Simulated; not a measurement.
# Simulated XPS, UPS and emission spectra of Mn3Sn

What would valence photoemission of Mn3Sn look like, and what sets its shape?

From the literature, measured:
- Band energy, Weyl-like band crossing above the Fermi level: 8 meV (ARPES; Mn3+xSn1-x with x = 0.03, earlier study; Literature ARPES on Mn-rich crystal (x = 0.03); energy relative to Fermi level depends on doping; bands renormalized by factor 5 versus first-principles calculation). Quoted in “Room-temperature terahertz anomalous Hall effect in Weyl antiferromagnet Mn3Sn thin films”, 2020, pmc:7021706.
- Band energy, distance of closest Weyl points from the Fermi level (magnitude), half the optical step energy: 101 meV (infrared reflectivity, optical conductivity; flux-grown single crystal from Bi flux; 10 K; Half the optical step energy, assuming Weyl-cone Pauli blocking; depends on sample's Fermi level and doping; sign not determined). “Optical study of three-dimensional Weyl semimetal Mn3Sn”, 2023, arxiv:2306.12180.

Main program and level: unnamed code; DFT, PBE, plane-wave PAW, default files, scalar-relativistic, in the first sound run; inputs show where later runs differ.

In doubt: warnings of the run leave room for a lower electronic state, so energies may not be the lowest and differences between runs may mislead.

### 1. Set-up

Symmetry: P6_3/mmc, No. 194, hexagonal system. Conventional cell: a = 5.670 Å, b = 5.670 Å, c = 4.530 Å, α = 90.00°, β = 90.00°, γ = 120.00°. Nearest to Sn lie 12 Mn at 2.79 to 2.84 Å. Nearest to Mn lie 4 Sn at 2.79 to 2.84 Å and 8 Mn at 2.80 to 2.84 Å. Farther neighbours are not listed.

### 2. The base run

First the ground state, then the DOS by atom and shell, which the cross sections turn into spectra. The DOS is taken on a denser mesh than the density.

input.yaml reads:

```yaml
crystal:
  lattice:
    - [5.67, 0.0, 0.0]
    - [-2.835, 4.9103640395, 0.0]
    - [0.0, 0.0, 4.53]
  atoms:
    - { symbol: Sn, position: [0.6666666667, 0.3333333333, 0.75] }
    - { symbol: Sn, position: [0.3333333333, 0.6666666667, 0.25] }
    - { symbol: Mn, position: [0.6659999999, 0.833, 0.75], spin: 4.0 }
    - { symbol: Mn, position: [0.833, 0.1670000001, 0.25], spin: 4.0 }
    - { symbol: Mn, position: [0.1670000001, 0.3340000001, 0.75], spin: 4.0 }
    - { symbol: Mn, position: [0.3340000001, 0.1670000001, 0.25], spin: 4.0 }
    - { symbol: Mn, position: [0.1670000001, 0.833, 0.75], spin: 4.0 }
    - { symbol: Mn, position: [0.833, 0.6659999999, 0.25], spin: 4.0 }
magnetization:
  spin_polarized: true
kpoints:
  mp_grid: { grid: [6, 6, 8] }
  band_path:
    path:
      - [[0.0, 0.0, 0.0], [0.5, 0.0, 0.0], [0.333333, 0.333333, 0.0], [0.0, 0.0, 0.0], [0.0, 0.0, 0.5], [0.5, 0.0, 0.5], [0.333333, 0.333333, 0.5], [0.0, 0.0, 0.5]]
      - [[0.5, 0.0, 0.5], [0.5, 0.0, 0.0]]
      - [[0.333333, 0.333333, 0.5], [0.333333, 0.333333, 0.0]]
    npoints: 10
scf:
  occupations: { method: fermi_dirac, width: 0.05 }
  n_extra_bands: 20
hamiltonian:
  xc: pbe
  pseudopotentials: { kind: paw }
output:
  forces: true
  stress: true
  dos:
    projected: true
    de: 0.05
    e_range: [-36, 12]
    nscf_kmesh: { grid: [12, 12, 12] }
  fatbands: true
```

Started as:

```console
dft run input.yaml --threads 4 --pin off --max-ram 8192MiB --backend cpu --events-out ev --progress --plain --runs-dir out
```

Numbers of over 12 decimals in the logs are rounded to 6 here.

Log:

```text
Warning: the band count 79 (scf.n_extra_bands) hosts the net moment |M| = 24.0000 μB (N_el = 118) but caps the reachable moment at 2·n_bands − N_el = 40.0000 μB, below the 86 bands that the automatic rule leaves for it — a moment growing past the seed, or the majority channel's smearing tail, pins there with fewer empty majority states than that count leaves; raise or omit scf.n_extra_bands unless the cap is intended
scf.n_extra_bands = 20 over 59 filled bands (N_el = 118.0): the run solves 79 bands
Engine: dft, aarch64-unknown-linux-gnu
Pseudopotentials: kind: paw
Pseudopotential: Sn, paw, valence charge 14, recommended cutoff 420 eV (normal), Sn.paw
Pseudopotential: Mn, paw, valence charge 15, recommended cutoff 420 eV (normal), Mn.paw
Functional definition: PBE
  parameter kappa = 0.804
  parameter beta = 0.066725
  exchange = pbe_x(kappa = kappa, mu = beta*pi^2/3)
  correlation = pbe_c(beta = beta)
Crystal: 8 atoms, lattice volume = 126.123 Å³
Basis set: ecut = 420 eV, 2451 PW (Γ), exchange–correlation on 80×80×64 points (8 copies of the dense FFT grid, shifted against one another)
Bands: 79, of which v1, the nominal top of the filled ones, is band 59 counted from 1 (58 counted from 0)
Symmetry: 24 space group operations
Space group: P63/mmc (ITA 194), of the structure as read, at distance tolerance 5.0e-5 Å
Magnetic group: BNS 194.263 (UNI 1493), of the structure as read, at distance tolerance 5.0e-5 Å
k-points: 35 of 288
Non-local potential: Sn, projectors of the file, l = 0: 2, l = 1: 2, l = 2: 2, l = 3: 2
Non-local potential: Mn, projectors of the file, l = 0: 3, l = 1: 2, l = 2: 3, l = 3: 1
PAW form: soft (Blöchl's): semilocal exchange-correlation on the pseudo side does not see the compensation charge
PAW one-centre angular grid: Sn, 590 points (default); XC on 64 Gauss nodes
PAW one-centre angular grid: Mn, 590 points (default); XC on 64 Gauss nodes
Initial density: superposition of atomic densities (chi_scale 0.1, normalization cell)
Starting moments: Σ|m| = 24 μB on 6 of 8 sites
Initial wavefunctions: pseudopotential atomic-orbital guess
Functional: x = pbe(κ = 0.804, μ = 0.219515), c = pbe(β = 0.066725)
iter 1 solved again at ethr=1.04e-3 eV; its pass at ethr=3.10e-3 eV (dr2=1.23e0 eV) is discarded
SCF iter   1: F=—  HF=-35436.879144 eV  |F-HF|=—  |Δ(HF+E_count)|=         —  Δρ=5.25e-2 (↑5.25e-2 ↓4.11e-2)  dr2=1.24e0  dr2_m=2.35e0  M=19.002 μB ∫|m|=19.730 μB  β_m=0.30  ethr=1.04e-3  ⟨swp⟩=1.2  Hψ=24803  notcnv=0
Mixer restart at iter 1: flushing history
preconditioner: auto → Kerker (q_TF=auto, 2.698 Å⁻¹)  [metal: Δε(μ)=0.010 eV  Ē_g=10.663 eV  σ=0.050 eV  W_gap=0.05  n_scr=44 (ndim 8)  ℏωp=27.7 eV  f_vac=0.000  D(μ)=4.74/eV (n_scr^D=32)]
spin=Collinear: Kerker preconditioning applied to the charge; magnetization (m = ρ↑ − ρ↓) channel mixes plain (no charge-response kernel on spin).
SCF iter   2: F=—  HF=-35437.293357 eV  |F-HF|=—  |Δ(HF+E_count)|=   4.14e-1  Δρ=3.09e-2 (↑2.59e-2 ↓3.09e-2)  dr2=8.18e-1  dr2_m=8.24e-1  M=19.205 μB ∫|m|=20.010 μB  β_m=0.51  ethr=1.04e-3  ⟨swp⟩=2.0  Hψ=6764  notcnv=0
SCF iter   3: F=—  HF=-35439.408505 eV  |F-HF|=—  |Δ(HF+E_count)|=    2.12e0  Δρ=1.36e-2 (↑8.23e-3 ↓1.36e-2)  dr2=4.33e-1  dr2_m=1.01e-1  M=19.056 μB ∫|m|=19.982 μB  β_m=0.70  ethr=6.93e-4  ⟨swp⟩=3.0  Hψ=9830  notcnv=0
SCF iter   4: F=—  HF=-35439.715676 eV  |F-HF|=—  |Δ(HF+E_count)|=   3.07e-1  Δρ=3.57e-3 (↑3.57e-3 ↓2.88e-3)  dr2=1.24e-1  dr2_m=5.46e-4  M=18.891 μB ∫|m|=19.901 μB  β_m=0.80  ethr=3.67e-4  ⟨swp⟩=2.9  Hψ=9283  notcnv=0  defer=272
SCF iter   5: F=—  HF=-35439.666136 eV  |F-HF|=—  |Δ(HF+E_count)|=         —  Δρ=3.50e-3 (↑3.50e-3 ↓2.78e-3)  dr2=3.17e-2  dr2_m=3.24e-4  M=18.822 μB ∫|m|=19.811 μB  β_m=0.80  ethr=1.05e-4  ⟨swp⟩=2.1  Hψ=8412  notcnv=0  defer=272
Mixer restart at iter 5: flushing history
SCF iter   6: F=—  HF=-35439.693389 eV  |F-HF|=—  |Δ(HF+E_count)|=   2.73e-2  Δρ=2.62e-3 (↑2.62e-3 ↓1.23e-3)  dr2=1.57e-3  dr2_m=3.84e-3  M=18.920 μB ∫|m|=19.909 μB  β_m=0.72  ethr=2.68e-5  ⟨swp⟩=2.0  Hψ=11100  notcnv=0  defer=269
SCF iter   7: F=—  HF=-35439.689792 eV  |F-HF|=—  |Δ(HF+E_count)|=   3.60e-3  Δρ=1.01e-3 (↑6.98e-4 ↓1.01e-3)  dr2=3.32e-3  dr2_m=5.16e-5  M=18.894 μB ∫|m|=19.880 μB  β_m=0.81  ethr=1.33e-6  ⟨swp⟩=2.0  Hψ=10618  notcnv=0  defer=269
SCF iter   8: F=—  HF=-35439.690478 eV  |F-HF|=—  |Δ(HF+E_count)|=   6.86e-4  Δρ=4.79e-4 (↑4.79e-4 ↓1.63e-4)  dr2=9.94e-5  dr2_m=9.96e-5  M=18.920 μB ∫|m|=19.907 μB  β_m=0.91  ethr=1.33e-6  ⟨swp⟩=2.5  Hψ=10020  notcnv=0  defer=269
SCF iter   9: F=—  HF=-35439.690425 eV  |F-HF|=—  |Δ(HF+E_count)|=   5.31e-5  Δρ=2.05e-4 (↑2.05e-4 ↓7.30e-5)  dr2=1.81e-5  dr2_m=1.72e-5  M=18.919 μB ∫|m|=19.906 μB  β_m=0.84  ethr=8.42e-8  ⟨swp⟩=2.2  Hψ=7673  notcnv=0  defer=269
SCF iter  10: F=—  HF=-35439.690401 eV  |F-HF|=—  |Δ(HF+E_count)|=   2.35e-5  Δρ=3.19e-5 (↑3.19e-5 ↓2.42e-5)  dr2=7.91e-7  dr2_m=7.06e-7  M=18.918 μB ∫|m|=19.905 μB  β_m=0.91  ethr=1.54e-8  ⟨swp⟩=2.0  Hψ=9246  notcnv=0  defer=269
SCF iter  11: F=—  HF=-35439.690401 eV  |F-HF|=—  |Δ(HF+E_count)|=   7.31e-7  Δρ=3.53e-6 (↑3.30e-6 ↓3.53e-6)  dr2=7.69e-8  dr2_m=3.90e-10  M=18.918 μB ∫|m|=19.905 μB  β_m=0.96  ethr=6.70e-10  ⟨swp⟩=2.1  Hψ=8565  notcnv=0  defer=269
SCF iter  12: F=-35439.690401 eV  HF=-35439.690401 eV  |F-HF|=1.47e-8  |Δ(HF+E_count)|=   1.60e-8  Δρ=2.24e-6 (↑2.24e-6 ↓1.58e-6)  dr2=1.80e-8  dr2_m=1.55e-10  M=18.918 μB ∫|m|=19.905 μB  ethr=6.52e-11  ⟨swp⟩=7.4  Hψ=21174  notcnv=0
SCF 1 converged in 12 iterations: F = -35439.690401 eV  dr2 = 1.80e-8
  greatest PAW one-centre occupation: 1.002 electrons in one spin orbital (limit 2), on the Mn atom at site 6 (counted from 0), in its partial waves of l = 1
WARN: an SCF from ferrimagnetic starting moments (0.00, 0.00, 4.00, -4.00, 4.00, 4.00, -4.00, 4.00 Bohr magnetons, atom by atom) was not made, by what the run has read of turns of its moments that order reads lower: the deck asks for what bars it, or types moments that do (magnetization.spin_polarized, in the input reference, names some of the keys), or the run goes by scf.lower_state_search: light, the default, which as a rule tries one only behind a close that has lost an order of both signs, or on which an open d or half-filled 4f shell of a PAW file has lost a moment that was set nearer to Hund's than to what is left; [rest of the remark cut]
NSCF: frozen V_eff on 93 k-points
NSCF: frozen V_eff on 133 k-points
SCF converged after 12 iterations
Magnetization: 18.9181 μB (68.4591 up, 49.5409 down)
Absolute magnetization: 19.9141 μB (∫|ρ↑−ρ↓|, with the PAW one-centre terms)
Spin contamination: 0.3938 ħ² per cell (⟨S²⟩ above its minimum at these occupations)
Per-site moments (μB) at R_I (Å): [(-0.128703, 1.151946), (-0.128703, 1.151946), (3.157213, 1.151946), (3.157213, 1.151946), (3.157213, 1.151946), (3.157213, 1.151946), (3.157213, 1.151946), (3.157213, 1.151946)]
Free energy (F): -35439.690401 eV
Harris-Foulkes:  -35439.690401 eV  (|F-HF|=1.47e-8)
Internal energy: -35439.648431 eV  (E = F + TS)
E sigma→0 (E₀):  -35439.669416 eV
Entropy (-TS):   -0.041970 eV (-5.246 meV/atom)
Fermi energy:    15.158979 eV
--- Per-component energies (eV) ---
  E_band       = -1426.817575
  E_kinetic    = 2199.285645
  E_local      = -12711.760804  (includes V_loc(G=0)·N_el)
  E_nonlocal   = 1417.019253
  E_hartree    = 5637.596386
  E_xc         = -1440.227430
  E_vxc        = -1056.752315  (∫ρ·V_xc dr)
  E_paw        = -16102.471297  (= ΣΔE_a)
  E_vpaw       = -2549.786159  (= ΣTr[D̂ρ^β])
  E_aug_tail   = -0.000057  (compensation charges beyond the density's cutoff)
  E_ewald      = -14439.090126
  E_smearing   = -0.041970  (= −TS)
  E_closure    = 0.000000  (closes the sum)
  Σ components = -35439.690401   (vs F -35439.690401, Δ=0.00e0)
--- Forces (eV/Å), atoms counted from 1 ---
  atom   1  Sn    -0.00000000     0.00000000    -0.00000000
  atom   2  Sn     0.00000000    -0.00000000     0.00000000
  atom   3  Mn     0.37304960     0.21538029     0.00000000
  atom   4  Mn     0.37304960    -0.21538029     0.00000000
  atom   5  Mn     0.00000000    -0.43076057    -0.00000000
  atom   6  Mn    -0.37304960    -0.21538029    -0.00000000
  atom   7  Mn    -0.37304960     0.21538029     0.00000000
  atom   8  Mn    -0.00000000     0.43076057     0.00000000
  max |Σ_I F_I| component: 1.67e-16 eV/Å
--- Stress (GPa, compression-positive) ---
       -3.997355      -0.000000       0.000000
        0.000000      -3.997355       0.000000
        0.000000       0.000000      -1.621098
  P = ⅓ Tr σ = -3.2053 GPa (-32.053 kbar)
--- Band table (eV; the first three rows and the last of 70) ---
  k-point 0 ↑: bands = [... 55 lower, 13.6845, 13.6845, 13.8034, 13.8034, 14.0211, 14.0211, 14.0345, 14.0345, ... 16 higher]
  k-point 1 ↑: bands = [... 55 lower, 13.6805, 13.6805, 13.7422, 13.7422, 14.0155, 14.0155, 14.0389, 14.0389, ... 16 higher]
  k-point 2 ↑: bands = [... 55 lower, 13.6414, 13.6414, 13.6450, 13.6450, 14.0073, 14.0073, 14.0106, 14.0106, ... 16 higher]
  k-point 34 ↓: bands = [... 55 lower, 15.7928, 16.4518, 16.4518, 16.4632, 16.4632, 16.9180, 16.9180, 17.1065, ... 16 higher]
```

It took 69 s on 4 threads of Arm Neoverse V2, shared host; peak memory 1.4 GiB.

This step gave:

| Property | Result |
| --- | --- |
| free energy | -35439.6904 eV |
| energy at zero smearing | -35439.6694 eV |
| smearing term TS | 0.04197 eV |
| Fermi energy | 15.16 eV |
| magnetization | 18.92 μB |
| absolute magnetization | 19.91 μB |
| site moments | -0.1287, -0.1287, 3.157, 3.157, 3.157, 3.157, 3.157, 3.157 μB |
| symmetry operations | 24 |
| pressure | -3.205 GPa |
| zero of energy | Fermi level |
| share of occupied states in no projected shell | 0.0153 of the occupied states in the window |
| DOS at the Fermi level | 4.720 states/eV/cell |

The electronic bands at the labelled points (eV, zero at the Fermi level; # counts the bands kept):

| point | up #34 | up #35 | up #36 | up #37 | down #15 | down #16 | down #17 | down #18 |
| --- | --- | --- | --- | --- | --- | --- | --- | --- |
| Γ | -0.33 | 0.17 | 0.17 | 0.94 | -0.71 | -0.64 | 0.46 | 0.46 |
| halfway | -0.20 | 0.15 | 0.98 | 1.62 | -0.63 | -0.01 | 0.40 | 0.50 |
| M | 0.19 | 1.38 | 1.56 | 1.80 | -0.47 | 0.32 | 0.41 | 0.41 |
| halfway | 0.47 | 1.55 | 1.59 | 1.69 | -0.37 | 0.26 | 0.42 | 0.42 |
| K | 1.14 | 1.14 | 1.56 | 2.03 | -0.24 | 0.15 | 0.43 | 0.43 |
| halfway | 0.04 | 0.34 | 0.73 | 1.98 | -0.62 | 0.09 | 0.40 | 0.48 |
| Γ | -0.33 | 0.17 | 0.17 | 0.94 | -0.71 | -0.64 | 0.46 | 0.46 |
| halfway | -0.34 | -0.20 | -0.20 | 0.59 | -0.54 | -0.38 | 0.31 | 0.31 |
| A | -0.38 | -0.29 | -0.29 | -0.29 | -0.24 | -0.24 | 0.02 | 0.02 |
| halfway | -0.56 | -0.18 | -0.18 | 0.15 | -0.21 | -0.21 | 0.03 | 0.03 |
| L | -0.58 | -0.04 | -0.04 | 0.47 | -0.16 | -0.16 | 0.04 | 0.04 |
| halfway | -0.59 | -0.42 | -0.42 | 1.25 | -0.20 | -0.20 | 0.26 | 0.26 |
| H | -0.59 | -0.57 | -0.57 | 2.06 | -0.20 | -0.20 | 0.43 | 0.43 |
| halfway | -0.55 | -0.41 | -0.41 | 0.57 | -0.23 | -0.23 | 0.08 | 0.08 |
| A | -0.38 | -0.29 | -0.29 | -0.29 | -0.24 | -0.24 | 0.02 | 0.02 |
| jump to L | -0.58 | -0.04 | -0.04 | 0.47 | -0.16 | -0.16 | 0.04 | 0.04 |
| halfway | -0.25 | 0.08 | 0.30 | 1.54 | -0.27 | 0.09 | 0.30 | 0.36 |
| M | 0.19 | 1.38 | 1.56 | 1.80 | -0.47 | 0.32 | 0.41 | 0.41 |
| jump to H | -0.59 | -0.57 | -0.57 | 2.06 | -0.20 | -0.20 | 0.43 | 0.43 |
| halfway | 0.17 | 0.19 | 0.19 | 1.73 | -0.24 | 0.17 | 0.17 | 0.25 |
| K | 1.14 | 1.14 | 1.56 | 2.03 | -0.24 | 0.15 | 0.43 | 0.43 |

Of the projections kept (Sn s, Sn p, Mn s, Mn d, not projected), the largest for each band there; the rest of the weight can lie on other orbitals:

| point | up #34 | up #35 | up #36 | up #37 | down #15 | down #16 | down #17 | down #18 |
| --- | --- | --- | --- | --- | --- | --- | --- | --- |
| Γ | Mn d 1.00 | Mn d 0.83 | Mn d 0.83 | Mn d 0.48 | Mn d 0.91 | Mn d 0.72 | Mn d 0.87 | Mn d 0.87 |
| M | Mn d 0.78 | not projected 0.42 | Sn p 0.53 | Mn s 0.36 | Mn d 0.90 | Mn d 0.88 | Mn d 0.94 | Mn d 0.94 |
| K | Mn d 0.38 | Mn d 0.38 | Sn p 0.41 | Sn p 0.56 | Mn d 0.87 | Mn d 0.92 | Mn d 0.96 | Mn d 0.96 |
| Γ | Mn d 1.00 | Mn d 0.83 | Mn d 0.83 | Mn d 0.48 | Mn d 0.91 | Mn d 0.72 | Mn d 0.87 | Mn d 0.87 |
| A | Mn d 1.00 | Mn d 0.85 | Mn d 0.85 | Mn d 0.85 | Mn d 0.92 | Mn d 0.92 | Mn d 0.92 | Mn d 0.92 |
| L | Mn d 0.97 | Mn d 0.56 | Mn d 0.56 | Mn d 0.63 | Mn d 0.93 | Mn d 0.93 | Mn d 0.88 | Mn d 0.88 |

The DOS has structure finer than the step of the table below, so its rows give means over 1 eV, whole bins alone (the curve runs from -22.8 to 4.92 eV). Peaks (eV: height): total -21.3: 149, -1.2: 18.4; Mn 3d -1.4: 14.6, -1.2: 17.5, -0.6: 14.8, 2.0: 14.6; Sn 5p -5.1: 1.66, -3.9: 1.74, -3.0: 1.67, -2.2: 2.17; Mn 4s -5.2: 0.910, -3.3: 0.828, -1.8: 1.14, 4.2: 1.29; Sn 5s -8.2: 3.17, 3.1: 0.389.

* holds the states left over by the projection beside any projected weight of its own. Table of DOS by E, zero at the Fermi level; means over each step; values in states/eV/cell:

| E (eV) | total | Mn 3d | Sn 5p | Mn 4s | Sn 5s | Mn 4p* | Sn 4d |
| --- | --- | --- | --- | --- | --- | --- | --- |
| -22 | 0 | 0 | 0 | 0 | 0 | 0 | 0 |
| -21 | 20.0 | 0.0268 | 0.00219 | 0.0243 | 2.5e-4 | 0.00144 | 19.9 |
| -20 | 0 | 0 | 0 | 0 | 0 | 0 | 0 |
| -19 | 0 | 0 | 0 | 0 | 0 | 0 | 0 |
| -18 | 0 | 0 | 0 | 0 | 0 | 0 | 0 |
| -17 | 0 | 0 | 0 | 0 | 0 | 0 | 0 |
| -16 | 0 | 0 | 0 | 0 | 0 | 0 | 0 |
| -15 | 0 | 0 | 0 | 0 | 0 | 0 | 0 |
| -14 | 0 | 0 | 0 | 0 | 0 | 0 | 0 |
| -13 | 0 | 0 | 0 | 0 | 0 | 0 | 0 |
| -12 | 0 | 0 | 0 | 0 | 0 | 0 | 0 |
| -11 | 1.7e-4 | 0 | 0 | 9.9e-5 | 6.6e-5 | 0 | 0 |
| -10 | 0.578 | 0.00827 | 0.0231 | 0.280 | 0.263 | 0.00378 | 0 |
| -9 | 1.43 | 0.0617 | 0.0908 | 0.456 | 0.802 | 0.0164 | 5.4e-4 |
| -8 | 1.98 | 0.234 | 0.0951 | 0.239 | 1.38 | 0.0282 | 7.8e-4 |
| -7 | 0.0177 | 0.00352 | 5.0e-4 | 5.0e-4 | 0.0130 | 1.7e-4 | 0 |
| -6 | 0.844 | 0.124 | 0.370 | 0.298 | 0.0379 | 0.0125 | 6.2e-4 |
| -5 | 2.74 | 0.616 | 1.26 | 0.678 | 0.136 | 0.0445 | 0.00236 |
| -4 | 4.48 | 2.26 | 1.45 | 0.591 | 0.103 | 0.0691 | 0.00532 |
| -3 | 9.02 | 6.89 | 1.29 | 0.578 | 0.0672 | 0.186 | 0.00892 |
| -2 | 11.6 | 9.55 | 1.29 | 0.497 | 0.0322 | 0.261 | 0.00737 |
| -1 | 13.3 | 12.1 | 0.330 | 0.421 | 0.0910 | 0.419 | 0.00992 |
| 0 | 8.40 | 7.21 | 0.542 | 0.224 | 0.0758 | 0.340 | 0.00371 |
| 1 | 7.26 | 5.96 | 0.607 | 0.241 | 0.106 | 0.340 | 0.00432 |
| 2 | 9.52 | 8.32 | 0.429 | 0.299 | 0.121 | 0.344 | 0.00458 |
| 3 | 5.61 | 3.68 | 0.757 | 0.514 | 0.266 | 0.398 | 0.00142 |
| 4 | 2.94 | 0.786 | 0.545 | 0.874 | 0.199 | 0.537 | 0.00156 |

Simulated valence spectra by photon energy, shown to 13 eV, since a deeper line would dwarf them at some energies; the 100 % can be that line's tail at the edge; this run's widths, added to any smearing of the DOS itself: Gaussian 0.15 eV, Lorentzian 0.2 eV plus 0.08 an eV of depth. The intensity by binding energy, zero at the Fermi level; values in % of the maximum within 13 eV:

| binding energy (eV) | 21.2 eV | 60 eV | 1486.7 eV | 9251.7 eV |
| --- | --- | --- | --- | --- |
| -1 | 2.94 | 2.92 | 4.46 | 2.13 |
| 0 | 25.8 | 23.9 | 27.4 | 12.4 |
| 1 | 86.8 | 85.9 | 88.7 | 31.8 |
| 2 | 91.1 | 76.8 | 91.5 | 45.0 |
| 3 | 65.7 | 50.3 | 71.0 | 49.0 |
| 4 | 37.5 | 19.9 | 46.2 | 51.0 |
| 5 | 23.4 | 8.09 | 34.4 | 49.6 |
| 6 | 8.49 | 3.32 | 16.4 | 24.1 |
| 7 | 2.58 | 2.06 | 11.4 | 21.0 |
| 8 | 3.53 | 3.33 | 32.9 | 88.3 |
| 9 | 2.66 | 2.52 | 27.7 | 69.3 |
| 10 | 1.34 | 1.89 | 16.3 | 32.5 |
| 11 | 0.582 | 1.73 | 9.63 | 10.1 |
| 12 | - | 1.92 | 9.39 | 5.65 |

Maxima picked by a test of local sharpness, so broad peaks and shoulders can be missing; peaks within 0.45 eV of a curve's cut are left out. Valence peaks, by row:

| photon energy (eV) | binding energy (eV) | height (% of the maximum within 13 eV) | main shell | its share (%) |
| --- | --- | --- | --- | --- |
| 21.2 | 2.1 | 92.41 | Mn 3d | 76.82 |
| 21.2 | 1.25 | 100 | Mn 3d | 93.01 |
| 21.2 | 0.6 | 91.75 | Mn 3d | 92.11 |
| 60 | 21.25 | 160.9 | Sn 4d | 99.92 |
| 60 | 2 | 77.01 | Mn 3d | 98.68 |
| 60 | 1.2 | 100 | Mn 3d | 99.06 |
| 60 | 0.6 | 90.76 | Mn 3d | 99.03 |
| 1487 | 21.25 | 756.2 | Sn 4d | 99.96 |
| 1487 | 8.3 | 36.8 | Sn 5s | 70.82 |
| 1487 | 2.7 | 78.95 | Mn 3d | 67.11 |
| 1487 | 2.1 | 92.51 | Mn 3d | 69.02 |
| 1487 | 1.2 | 100 | Mn 3d | 83.78 |
| 1487 | 0.6 | 91.97 | Mn 3d | 82.66 |
| 9252 | 21.25 | 186.2 | Sn 4d | 99.74 |
| 9252 | 8.25 | 100 | Sn 5s | 89.85 |
| 9252 | 5 | 49.71 | Sn 5p | 45.05 |
| 9252 | 4 | 51.07 | Sn 5p | 51.95 |
| 9252 | 2.15 | 47.02 | Sn 5p | 61.54 |
| 9252 | 1.05 | 32.05 | Mn 4s | 32.52 |

Shapes are the site's partial DOS without matrix elements, which overweights lines from ligand s bands. Table of intensity, Mn L-alpha by emission energy less the core level's binding energy, zero at the Fermi level; read off at these points:

| emission energy less the core level's binding energy (eV) | intensity, Mn L-alpha (% of the unpolarised maximum) |
| --- | --- |
| -22.50 | 0.0883 |
| -22.00 | 0.110 |
| -21.50 | 0.135 |
| -21.00 | 0.139 |
| -20.50 | 0.121 |
| -20.00 | 0.107 |
| -19.50 | 0.100 |
| -19.00 | 0.0989 |
| -18.50 | 0.101 |
| -18.00 | 0.104 |
| -17.50 | 0.110 |
| -17.00 | 0.116 |
| -16.50 | 0.124 |
| -16.00 | 0.133 |
| -15.50 | 0.143 |
| -15.00 | 0.154 |
| -14.50 | 0.168 |
| -14.00 | 0.183 |
| -13.50 | 0.202 |
| -13.00 | 0.223 |
| -12.50 | 0.249 |
| -12.00 | 0.281 |
| -11.50 | 0.321 |
| -11.00 | 0.376 |
| -10.50 | 0.456 |
| -10.00 | 0.587 |
| -9.50 | 0.800 |
| -9.00 | 1.15 |
| -8.50 | 1.70 |
| -8.00 | 2.02 |
| -7.50 | 1.69 |
| -7.00 | 1.57 |
| -6.50 | 1.95 |
| -6.00 | 3.06 |
| -5.50 | 5.10 |
| -5.00 | 8.02 |
| -4.50 | 11.8 |
| -4.00 | 21.2 |
| -3.50 | 37.5 |
| -3.00 | 52.8 |
| -2.50 | 67.9 |
| -2.00 | 79.9 |
| -1.50 | 94.0 |
| -1.27 | 99.8 |
| -1.00 | 90.5 |
| -0.50 | 83.6 |
| 0.00 | 28.7 |
| 0.50 | 7.70 |
| 1.00 | 3.97 |

Shapes are the site's partial DOS without matrix elements, which overweights lines from ligand s bands. Emission peaks, by row:

| line | energy (eV) | height (%) |
| --- | --- | --- |
| Mn L-alpha | -1.25 | 100 |
| Mn L-alpha | -0.65 | 88.38 |

(Continued in part 2 of 5.)

[Logs are printed without paths, hosts, clocks, repeated set-up lines and the standing remarks that a program may print on its own settings, such as how far it seeks lower states.]

[Hosts, paths, dates, database ids (printed as entryN), source tags and the programs' standing remarks are cut or masked in the printed files.]

[Maps of the electrostatic potential energy from the program leave out the sawtooth potential of an applied field or a dipole correction, so their vacuum need not be flat; work functions include it.]

[Peak lists hold at most the 14 tallest peaks of each spectrum; further lines can be left out.]
